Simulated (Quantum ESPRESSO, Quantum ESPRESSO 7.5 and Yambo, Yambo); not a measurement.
# SnS2 (P-3m1): Bethe-Salpeter spectra with Yambo

Aim: follow the lowest exciton of SnS2 (P-3m1) as the mesh is refined.

Method: PBE and many-body steps on it, plane waves, in Quantum ESPRESSO 7.5 and Yambo 5.3.0.

## Step 1: Starting point

It takes space group P-3m1 (No. 164, trigonal). Conventional cell: a = 3.646 Å, b = 3.646 Å, c = 5.893 Å, α = 90.00°, β = 90.00°, γ = 120.00°. Sn has 6 S at 2.58 Å nearest. S has 3 Sn at 2.58 Å nearest. Farther neighbours and most contacts between anions are not listed.

Geometry: measured lattice (from a paper); atoms relaxed with PBE; the structure entry is the Materials Project's. The runs that relaxed it are not among those shown.

## Step 2: Empty states on the mesh, 3×3×2 mesh, 117 bands

This step: Quantum ESPRESSO 7.5; DFT, PBE, plane waves, norm-conserving pseudopotentials.

The sums over transitions need many empty states on a uniform mesh; this step solves for them.

The input, pw.in:

```
&control
  calculation = 'nscf'
  prefix = 'x'
  outdir = 'o'
  pseudo_dir = 'pseudo'
/
&system
  ibrav = 0
  nat = 3
  ntyp = 2
  ecutwfc = 84.0
  nbnd = 117
  force_symmorphic = .true.
/
&electrons
  conv_thr = 1e-9
  electron_maxstep = 80
  diago_full_acc = .true.
  diago_thr_init = 5e-6
/
ATOMIC_SPECIES
  Sn 118.71 Sn.upf
  S 32.06 S.upf
CELL_PARAMETERS angstrom
  3.6455998776 0.0000000284 0.0000000000
  -1.8227999634 3.1571820918 0.0000000000
  0.0000000000 0.0000000000 5.8934000000
ATOMIC_POSITIONS crystal
  Sn 0.0000000000 0.0000000000 0.0000000000
  S 0.3333333333 0.6666666667 0.2527495610
  S 0.6666666667 0.3333333333 0.7472504390
K_POINTS automatic
  3 3 2 0 0 0
```

The run is started by

```console
> OMP_NUM_THREADS=1 mpirun -n 16 pw.x -nk 4 -in pw.in > pw.out
```

What it wrote:

```text
Program PWSCF v.7.5 starts

     This program is part of the open-source Quantum ESPRESSO suite
     for quantum simulation of materials; please cite
         "P. Giannozzi et al., J. Phys.:Condens. Matter 21 395502 (2009);
         "P. Giannozzi et al., J. Phys.:Condens. Matter 29 465901 (2017);
         "P. Giannozzi et al., J. Chem. Phys. 152 154105 (2020);
     in publications or presentations arising from this work. More details at

     Atomic positions and unit cell read from directory:
     o/x.save/

     Message from routine setup:
[...]
51.3272  51.8013  52.0656  52.7524  53.2977  53.7243  54.3649  55.2286
     [... 3 further rows ...]
    68.9548  69.5324  69.6048  70.2432  70.3209  70.6936  72.4925  72.6224
    73.0970  73.2621  73.3563  74.0656  74.1608

          k =-0.0000 0.3849-0.3093 (  5940 PWs)   bands (ev):

     [... further k-points ...]

     highest occupied, lowest unoccupied level (ev):     7.4434    9.3137

     XML data file, pseudopotentials, collected wavefunctions

=------------------------------------------------------------------------------=
   JOB DONE.
=------------------------------------------------------------------------------=
```

Wall time 4 s (16 MPI ranks of Arm Neoverse V2, shared host); peak memory 0.95 GiB.

Numbers from this step:

* gap: 1.870 eV
* k of the valence top: 0, 0, 0
* k of the conduction bottom: 0, 0.3333, -0.5
* least direct gap: 1.920 eV
* k points computed: 6
* lowest point of the top converged band, above the valence top: 65.6509 eV

On this mesh the gap is 1.870 eV.

The density comes from a self-consistent run that is not shown.

## Step 3: Conversion and set-up

This step: Yambo 5.3.0; conversion and set-up on PBE, plane waves, norm-conserving pseudopotentials.

The states are converted to the many-body program's format and the q mesh is built.

The run is started by

```console
> (cd o/x.save; p2y > p2y.log; mv SAVE ../..); yambo > setup.log
```

What it wrote:

```text
 Yambo, version 5.3.0

 [02] CORE Variables Setup
 =========================

  [02.01] Unit cells
  ==================

  Cell kind             :  HCP
  Atoms in the cell     :  Sn  S
  number of Sn atoms    :  1
  number of S  atoms    :  2

  List of atomic masses
  Mass of Sn    :  118.7100
  Mass of S     :  32.06000

  List of atomic coordinates    : [cc]
  Sn1       :  0.000000  0.000000  0.000000  order 1
  S1       : -0.313360E-7   3.97747      2.81485     order 2
  S2       :  3.444593  1.988737  8.322062  order 3

[...]
IBZ Q-points                                      :   6
 BZ  Q-points                                      :  18

 K/Q-points units:
 rlu = crystal or reduced units; cc = cartesian coordinates; iku = interal k-units

 Q [1]          [rlu]:  0.000000  0.000000  0.000000
 Q [2]          [rlu]:  0.000000  0.000000 -0.500000
 Q [3]          [rlu]:  0.71465E-16  0.33333       0.0000
 Q [4]          [rlu]:  0.71465E-16  0.33333     -0.50000
 Q [5]          [rlu]:  0.333333  0.333333  0.000000
 Q [6]          [rlu]:  0.333333  0.333333 -0.500000

  [03.01] X indexes
  =================

   [03.01.01] Sigma indexes
   ========================

 [06] Game Over & Game summary
```

## Step 4: Screening and self-energy, 3×3×2 mesh, 117 bands, screening to 129.3 eV

G0W0 replaces the xc potential by the self-energy, built once from these orbitals. Only a window of levels is corrected, while the sums run over the empty bands that the input names.

This step: G0W0 on PBE, plane waves, norm-conserving pseudopotentials.

The input, gw1.in:

```
HF_and_locXC
gw0
dyson
ppa
em1d
rim_cut
RandQpts= 1000000
RandGvec= 1 RL
EXXRLvcs= 84 Ry
VXCRLvcs= 336 Ry
Chimod= "HARTREE"
% BndsRnXp
 1 | 117 |
%
NGsBlkXp= 9.5 Ry
% LongDrXp
 1 | 1 | 1 |
%
% GbndRnge
 1 | 117 |
%
DysSolver= "n"
ExtendOut
PPAPntXp= 27.21138 eV
% QPkrange
 1 | 1 | 16 | 19 |
 4 | 4 | 16 | 19 |
%
```

The run is started by

```console
> OMP_NUM_THREADS=1 mpirun -n 16 yambo -F gw1.in -J gw1 -C gw1 > gw1.log
```

What it wrote:

```text
 Yambo, version 5.3.0

 [02] CORE Variables Setup
 =========================

  [... cell, symmetries and grids as in the set-up ...]

  [02.05] Energies & Occupations
  ==============================

  [X] === General ===
  [X] Electronic Temperature                        :  0.000000  0.000000 [eV K]
  [X] Bosonic    Temperature                        :  0.000000  0.000000 [eV K]
  [X] Finite Temperature mode                       : no
  [X] El. density                                   :  0.50124E+24 [cm-3]
[...]
QP @ state[ 1 ] b range                          :  16  19
   QP @ state[ 2 ] K range                          :   4   4
   QP @ state[ 2 ] b range                          :  16  19
   GF energies kind                                 : Perdew, Burke & Ernzerhof(X)+Perdew, Burke & Ernzerhof(C)
   GF WF`s kind                                     : Perdew, Burke & Ernzerhof(X)+Perdew, Burke & Ernzerhof(C)
   Xs energies kind                                 : Perdew, Burke & Ernzerhof(X)+Perdew, Burke & Ernzerhof(C)
   Xs WF`s kind                                     : Perdew, Burke & Ernzerhof(X)+Perdew, Burke & Ernzerhof(C)

 [11] Game Over & Game summary
```

Numbers from this step:

- G0W0 gap on the points computed: 2.761 eV
- starting gap on the mesh: 1.870 eV
- k of the valence top: 0, 0, 0
- k of the conduction bottom: 0, 0.3333, -0.5
- least direct G0W0 gap on the computed points: 2.831 eV

The gap on the mesh goes from 1.87 eV to 2.76 eV, a correction of +0.89 eV.

The gap opens by 0.890 eV; the next steps shift the empty bands rigidly by 0.911 eV, the correction at the start's least direct gap. The exciton steps add spin-orbit coupling, which this shift does not hold.

## Step 5: Empty states on the mesh, 3×3×2 mesh, 64 bands

This step: Quantum ESPRESSO 7.5; DFT, PBE with spin-orbit coupling, plane waves, norm-conserving pseudopotentials.

pw.in, as its differences from that of step 2:

```diff
@@ -11,4 +11,6 @@
   ecutwfc = 84.0
-  nbnd = 117
+  nbnd = 64
   force_symmorphic = .true.
+  noncolin = .true.
+  lspinorb = .true.
 /
```

The run is started by

```console
> OMP_NUM_THREADS=1 mpirun -n 16 pw.x -nk 4 -in pw.in > pw.out
```

What it wrote:

```text
[banner, memory and clock lines left out]
Program PWSCF v.7.5 starts

     Atomic positions and unit cell read from directory:
     o/x.save/

     Message from routine setup:
     using ibrav=0 with symmetry is DISCOURAGED, use correct ibrav instead

     bravais-lattice index     =            0
     lattice parameter (alat)  =       6.8892  a.u.
     unit-cell volume          =     457.7530 (a.u.)^3
     number of atoms/cell      =            3
     number of atomic types    =            2
     number of electrons       =        34.00
[...]
k = 0.0000 0.0000-0.3093 (  5936 PWs)   bands (ev):

  -121.3804-121.3804 -82.4342 -82.4342 -74.8732 -74.8732 -74.8674 -74.8674
[...]
k =-0.0000 0.3849 0.0000 (  5960 PWs)   bands (ev):

  -121.3804-121.3804 -82.4343 -82.4343 -74.8736 -74.8736 -74.8675 -74.8675
[...]
18.6748  18.6748  19.4745  19.4745  20.2923  20.2923  21.1930  21.1930
    22.2908  22.2908  22.3788  22.3788  24.5502  24.5502  24.7521  24.7521

          k =-0.0000 0.3849-0.3093 (  5940 PWs)   bands (ev):

     [... further k-points ...]

     highest occupied, lowest unoccupied level (ev):     7.4547    9.3205

     XML data file, pseudopotentials, collected wavefunctions
```

The job ended after 4.2 s (16 MPI ranks; peak memory 1 GiB; 63 s of CPU time).

This step gave:

```
gap                                                           : 1.866 eV
k of the valence top                                          : 0, 0, 0
k of the conduction bottom                                    : 0, 0.3333, -0.5
least direct gap                                              : 1.918 eV
k points computed                                             : 6
lowest point of the top converged band, above the valence top : 14.12 eV
```

On this mesh the gap is 1.866 eV.

The density comes from a self-consistent run that is not shown, made with spin-orbit coupling and fully relativistic files.

## Step 6: Conversion and set-up

This step: Yambo 5.3.0; conversion and set-up on PBE with spin-orbit coupling, plane waves, norm-conserving pseudopotentials.

The run is started by

```console
> (cd o/x.save; p2y > p2y.log; mv SAVE ../..); yambo > setup.log
```

What it wrote:

```text
 Yambo, version 5.3.0

 [02] CORE Variables Setup
 =========================

  [02.01] Unit cells
  ==================

  Cell kind             :  HCP
  Atoms in the cell     :  Sn  S
  number of Sn atoms    :  1
  number of S  atoms    :  2

  List of atomic masses
  Mass of Sn    :  118.7100
  Mass of S     :  32.06000

  List of atomic coordinates    : [cc]
  Sn1       :  0.000000  0.000000  0.000000  order 1
  S1       : -0.313360E-7   3.97747      2.81485     order 2
  S2       :  3.444593  1.988737  8.322062  order 3

[...]
IBZ Q-points                                      :   6
 BZ  Q-points                                      :  18

 K/Q-points units:
 rlu = crystal or reduced units; cc = cartesian coordinates; iku = interal k-units

 Q [1]          [rlu]:  0.000000  0.000000  0.000000
 Q [2]          [rlu]:  0.000000  0.000000 -0.500000
 Q [3]          [rlu]:  0.71465E-16  0.33333       0.0000
 Q [4]          [rlu]:  0.71465E-16  0.33333     -0.50000
 Q [5]          [rlu]:  0.333333  0.333333  0.000000
 Q [6]          [rlu]:  0.333333  0.333333 -0.500000

  [03.01] X indexes
  =================

   [03.01.01] Sigma indexes
   ========================

 [06] Game Over & Game summary
```

(Part 1 of 3 ends here.)

[Paths, hosts, dates, memory and timing lines, banners, echoed tables and standing remarks are left out of the program output.]

[Logs are printed without paths, hosts, clocks, repeated set-up lines and the standing remarks that a program may print on its own settings, such as how far it seeks lower states.]

[Runs of the session that timed out or met a known fault of the program may be left out.]

[Hosts, paths, dates, database ids (printed as entryN), source tags and the programs' standing remarks are cut or masked in the printed files.]
